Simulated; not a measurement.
# MnSe2 (model structure): convergence and level of theory in optics, part 2 of 2

Settings are changed, step by step, from a base run on MnSe2 (model structure). The cell was made here by substitution or stacking, whether or not such a phase is known.

DFT, PBE, plane-wave PAW, default files, scalar-relativistic, independent-particle optical response without local fields.

So far. Step 4 (Functional r2SCAN): The strongest peak goes from 2.89 to 3.35 eV, at 3.6 times the base run's time. Step 5 (Spin-orbit coupling): The strongest peak, at 2.89 eV before, now lies at 9.64 eV (another peak of like height takes the lead), at 8.7 times the base run's time.

## 7. Settings drawn wide

A setting or two is moved away from the usual value to see whether the spectrum cares.

File input.yaml:

```yaml
crystal:
  lattice:
    - [3.4736629149, -2.8e-09, 0.0]
    - [1.7368314598, 3.0082803271, 0.0]
    - [0.0, 0.0, 17.88]
  atoms:
    - { symbol: Se, position: [0.0, 0.0, 0.5804779033] }
    - { symbol: Se, position: [0.6666666667, 0.6666666667, 0.4195220967] }
    - { symbol: Mn, position: [0.3333333333, 0.3333333333, 0.5], spin: 4.0 }
magnetization:
  spin_polarized: true
kpoints:
  mp_grid: { grid: [12, 12, 1] }
scf:
  occupations: { method: fermi_dirac, width: 0.05 }
  convergence: { dr2_threshold: 1.0e-11 }
hamiltonian:
  xc: pbe
  pseudopotentials: { kind: paw }
output:
  optics:
    e_range: [0, 15]
    de: 0.05
    sigma: 0.05
    drude_damping: 0.05
    nscf_kmesh: { grid: [21, 21, 1] }
    bands: { spectra_wanted_up_to: 15 }
```

The run is started by

```console
dft run input.yaml --threads 4 --pin off --max-ram 8192MiB --backend cpu --events-out ev --progress --plain --runs-dir out
```

Numbers of over 12 decimals in the logs are rounded to 6 here.

What it wrote:

```text
[...]
Crystal: 3 atoms, lattice volume = 186.842 Å³
Basis set: ecut = 420 eV, 3641 PW (Γ)
Bands: 31, of which v1, the nominal top of the filled ones, is band 24 counted from 1 (23 counted from 0)
[...]
k-points: 19 of 144
[...]
SCF 1 converged in 13 iterations: F = -14838.428889 eV  dr2 = 2.69e-12
[...]
SCF converged after 13 iterations
Magnetization: 2.8194 μB (24.9097 up, 22.0903 down)
[...]
Free energy (F): -14838.428889 eV
[...]
Fermi energy:    -0.043622 eV
[...]
(head of the table of spectra)
# intraband_term = drude
# n_periodic_directions = 2
[...]
# eps1_interband_at_0_completed(xx yy zz) = 22.861920 22.861920 4.119695
# k_sum = mesh_cells
# eps2_relative_error = 0.0038
# drude_weight_relative_error = 0.0119
# eps1_interband_at_0_relative_error = 0.0136
# f_sum_interband_n_eff(xx yy zz) = 18.056389 18.056389 18.446116
# f_sum_interband_n_eff_momentum_only(xx yy zz) = 15.163599 15.163599 15.530174
# fermi_ev = -0.048729
# fermi_mp_grid = 21 21 1
# fermi_mp_shift = 0 0 0
# occupation_method = fermi_dirac
# smearing_width_ev = 5e-2
# drude_damping_ev = 5e-2
[...]
# drude_plasma_energy_ev(xx yy zz) = 1.619909 1.619909 0.000000
# f_sum_intraband_n_eff(xx yy zz) = 0.355582 0.355582 0.000000
# f_sum_n_eff(xx yy zz) = 18.411971 18.411971 18.446116 of n_electrons = 47.000000
```

Run time: 62 s. Hardware: 4 threads of Intel Xeon Platinum 8175M at 2.50GHz (Skylake/Cascade Lake), shared host; peak memory 2.1 GiB; 4 min of CPU time.

Numbers from this step:

* magnetization: 2.819 μB
* absolute magnetization: 3.213 μB
* site moments: -0.06224, -0.06224, 2.803 μB
* strongest absorbance peak: 2.894 eV
* peak absorbance: 14.99 %
* bands summed: 71
* spectra valid up to: 22.25 eV
* program's estimate of the k-sum error in Im epsilon: 0.38 %
* electrons in the f-sum: 18.41

The absorbance of the free sheet has structure finer than the step of the table below, so its rows give means over 0.25 eV, whole bins alone (the curve runs from 0.3 to 15 eV). Peaks (eV: height): base run 1.450: 12.1, 2.900: 15.0, 3.850: 11.4, 8.600: 11.5, 9.150: 12.2, 9.650: 14.6, 11.650: 11.5; settings drawn wide 1.450: 12.1, 2.900: 15.0, 3.850: 11.4, 8.600: 11.5, 9.150: 12.2, 9.650: 14.6, 11.650: 11.5.

The runs together. Absorbance of the free sheet against photon energy; means over each step:

| photon energy (eV) | base run (%) | settings drawn wide (%) |
| --- | --- | --- |
| 0.50 | 4.70 | 4.70 |
| 0.75 | 5.73 | 5.73 |
| 1.00 | 5.62 | 5.62 |
| 1.25 | 7.27 | 7.27 |
| 1.50 | 11.1 | 11.1 |
| 1.75 | 8.56 | 8.56 |
| 2.00 | 7.86 | 7.86 |
| 2.25 | 8.65 | 8.65 |
| 2.50 | 7.74 | 7.74 |
| 2.75 | 12.0 | 12.0 |
| 3.00 | 13.4 | 13.4 |
| 3.25 | 11.1 | 11.1 |
| 3.50 | 9.66 | 9.66 |
| 3.75 | 9.50 | 9.50 |
| 4.00 | 8.20 | 8.20 |
| 4.25 | 7.49 | 7.49 |
| 4.50 | 6.74 | 6.74 |
| 4.75 | 6.28 | 6.28 |
| 5.00 | 5.82 | 5.82 |
| 5.25 | 6.48 | 6.48 |
| 5.50 | 4.10 | 4.10 |
| 5.75 | 3.86 | 3.86 |
| 6.00 | 5.11 | 5.11 |
| 6.25 | 5.54 | 5.54 |
| 6.50 | 5.73 | 5.73 |
| 6.75 | 7.82 | 7.82 |
| 7.00 | 8.06 | 8.06 |
| 7.25 | 7.39 | 7.39 |
| 7.50 | 7.29 | 7.29 |
| 7.75 | 7.35 | 7.35 |
| 8.00 | 8.99 | 8.99 |
| 8.25 | 8.23 | 8.23 |
| 8.50 | 9.43 | 9.43 |
| 8.75 | 10.3 | 10.3 |
| 9.00 | 10.9 | 10.9 |
| 9.25 | 11.3 | 11.3 |
| 9.50 | 13.5 | 13.5 |
| 9.75 | 13.3 | 13.3 |
| 10.00 | 12.7 | 12.7 |
| 10.25 | 12.8 | 12.8 |
| 10.50 | 11.9 | 11.9 |
| 10.75 | 10.6 | 10.6 |
| 11.00 | 10.3 | 10.3 |
| 11.25 | 9.73 | 9.73 |
| 11.50 | 9.82 | 9.82 |
| 11.75 | 10.9 | 10.9 |
| 12.00 | 9.92 | 9.92 |
| 12.25 | 9.34 | 9.34 |
| 12.50 | 7.00 | 7.00 |
| 12.75 | 6.75 | 6.75 |
| 13.00 | 6.59 | 6.59 |
| 13.25 | 6.63 | 6.63 |
| 13.50 | 6.73 | 6.73 |
| 13.75 | 6.57 | 6.57 |
| 14.00 | 6.27 | 6.27 |
| 14.25 | 5.91 | 5.91 |
| 14.50 | 5.80 | 5.80 |
| 14.75 | 5.31 | 5.31 |

The strongest peak stays at 2.89 eV, at about the same cost.

## 8. Open boundary along the normal

A sheet's results per area should not hang on the cell's height; this step tests that.

input.yaml, as its differences from that of step 7:

```diff
@@ -9,2 +9,3 @@
     - { symbol: Mn, position: [0.3333333333, 0.3333333333, 0.5], spin: 4.0 }
+  periodic: [true, true, false]
 magnetization:
@@ -15,3 +16,2 @@
   occupations: { method: fermi_dirac, width: 0.05 }
-  convergence: { dr2_threshold: 1.0e-11 }
 hamiltonian:
```

What it wrote:

```text
[...]
Crystal: 3 atoms, lattice volume = 308.851 Å³
Basis set: ecut = 420 eV, 6009 PW (Γ)
Bands: 31, of which v1, the nominal top of the filled ones, is band 24 counted from 1 (23 counted from 0)
[...]
k-points: 19 of 144
[...]
SCF 1 converged in 13 iterations: F = -14838.428926 eV  dr2 = 1.10e-12
[...]
SCF converged after 13 iterations
Magnetization: 2.8194 μB (24.9097 up, 22.0903 down)
[...]
Free energy (F): -14838.428926 eV
[...]
Fermi energy:    -5.071141 eV
[...]
(head of the table of spectra)
# intraband_term = drude
# n_periodic_directions = 2
[...]
# eps1_interband_at_0_completed(xx yy zz) = 14.221280 14.221280 2.887298
# k_sum = mesh_cells
# eps2_relative_error = 0.0039
# drude_weight_relative_error = 0.0120
# eps1_interband_at_0_relative_error = 0.0135
# f_sum_interband_n_eff(xx yy zz) = 18.132492 18.132492 18.522303
# f_sum_interband_n_eff_momentum_only(xx yy zz) = 15.212216 15.212216 15.576749
# fermi_ev = -5.076241
# fermi_mp_grid = 21 21 1
# fermi_mp_shift = 0 0 0
# occupation_method = fermi_dirac
# smearing_width_ev = 5e-2
# drude_damping_ev = 5e-2
[...]
# drude_plasma_energy_ev(xx yy zz) = 1.259927 1.259927 0.000000
# f_sum_intraband_n_eff(xx yy zz) = 0.355569 0.355569 0.000000
# f_sum_n_eff(xx yy zz) = 18.488061 18.488061 18.522303 of n_electrons = 47.000000
```

It took 2.3 min on 4 threads; peak memory 3 GiB; 7.4 min of CPU time.

Numbers from this step:

| Quantity | Value |
| --- | --- |
| strongest absorbance peak | 9.630 eV |
| peak absorbance | 15.03 % |
| bands summed | 88 |
| spectra valid up to | 23.02 eV |
| program's estimate of the k-sum error in Im epsilon | 0.39 % |
| electrons in the f-sum | 18.49 |

The absorbance of the free sheet has structure finer than the step of the table below, so its rows give means over 0.5 eV, whole bins alone (the curve runs from 0.3 to 15 eV). Peaks (eV: height): base run 1.45: 12.1, 2.90: 15.0, 3.85: 11.4, 8.60: 11.5, 9.15: 12.2, 9.65: 14.6, 11.65: 11.5; open boundary along the normal 1.45: 12.1, 2.90: 15.0, 3.85: 11.4, 8.60: 11.8, 9.05: 12.0, 9.65: 15.0, 11.60: 11.3.

The runs together. Absorbance of the free sheet against photon energy; means over each step:

| photon energy (eV) | base run (%) | open boundary along the normal (%) |
| --- | --- | --- |
| 1.0 | 5.76 | 5.76 |
| 1.5 | 9.91 | 9.91 |
| 2.0 | 7.95 | 7.95 |
| 2.5 | 8.72 | 8.72 |
| 3.0 | 13.1 | 13.1 |
| 3.5 | 9.65 | 9.65 |
| 4.0 | 8.54 | 8.54 |
| 4.5 | 6.96 | 6.96 |
| 5.0 | 6.14 | 6.15 |
| 5.5 | 4.39 | 4.38 |
| 6.0 | 4.89 | 4.86 |
| 6.5 | 6.00 | 6.01 |
| 7.0 | 8.15 | 8.26 |
| 7.5 | 7.24 | 7.22 |
| 8.0 | 8.56 | 8.26 |
| 8.5 | 9.35 | 9.54 |
| 9.0 | 10.9 | 10.9 |
| 9.5 | 13.0 | 13.0 |
| 10.0 | 12.8 | 12.7 |
| 10.5 | 11.8 | 11.8 |
| 11.0 | 10.3 | 10.3 |
| 11.5 | 10.1 | 10.0 |
| 12.0 | 10.1 | 9.86 |
| 12.5 | 7.39 | 7.79 |
| 13.0 | 6.62 | 6.83 |
| 13.5 | 6.72 | 6.21 |
| 14.0 | 6.26 | 6.40 |
| 14.5 | 5.72 | 5.79 |

The strongest peak, at 2.89 eV before, now lies at 9.63 eV (another peak of like height takes the lead), at 2.2 times the base run's time.

## 9. Runs side by side

Missteps, static runs and runs along another axis are left out of this table.

Times are for 4 threads of Intel Xeon Platinum 8175M at 2.50GHz (Skylake/Cascade Lake), shared host. The series side by side:

| no. | run | strongest absorbance peak (eV) | time | memory (GiB) |
| --- | --- | --- | --- | --- |
| 1 | spectrum | 2.894 | 63 s | 2.1 |
| 2 | functional r2SCAN | 3.347 | 3.7 min | 2.8 |
| 3 | spin-orbit coupling | 9.635 | 9.1 min | 3.3 |
| 4 | settings drawn wide | 2.894 | 62 s | 2.1 |
| 5 | open boundary along the normal | 9.630 | 2.3 min | 3.0 |

## 10. Summary of results

| Property | Result |
| --- | --- |
| strongest absorbance peak | 2.89 eV |
| peak absorbance | 15.0 % |

In the base run the highest peak of the absorbance, the carriers’ rise at the lowest energies apart, is 15.0 % of normally incident light, at 2.89 eV (E ∥ x, up to 15 eV). The carriers' damping of 0.05 eV is typed, not computed; it shapes the response at the lowest energies. The magnetic state comes from one start and need not be the lowest. In the base run the cell is 17.9 Å high, and the in-plane polarisability is (ε − 1) times that height over 4π; a run in another cell uses its own height. The Fermi-Dirac width of 0.05 eV acts as an electron temperature of 580 K in the carriers' term.

[Logs are printed without paths, hosts, clocks, repeated set-up lines and the standing remarks that a program may print on its own settings, such as how far it seeks lower states.]

[Hosts, paths, dates, database ids (printed as entryN), source tags and the programs' standing remarks are cut or masked in the printed files.]
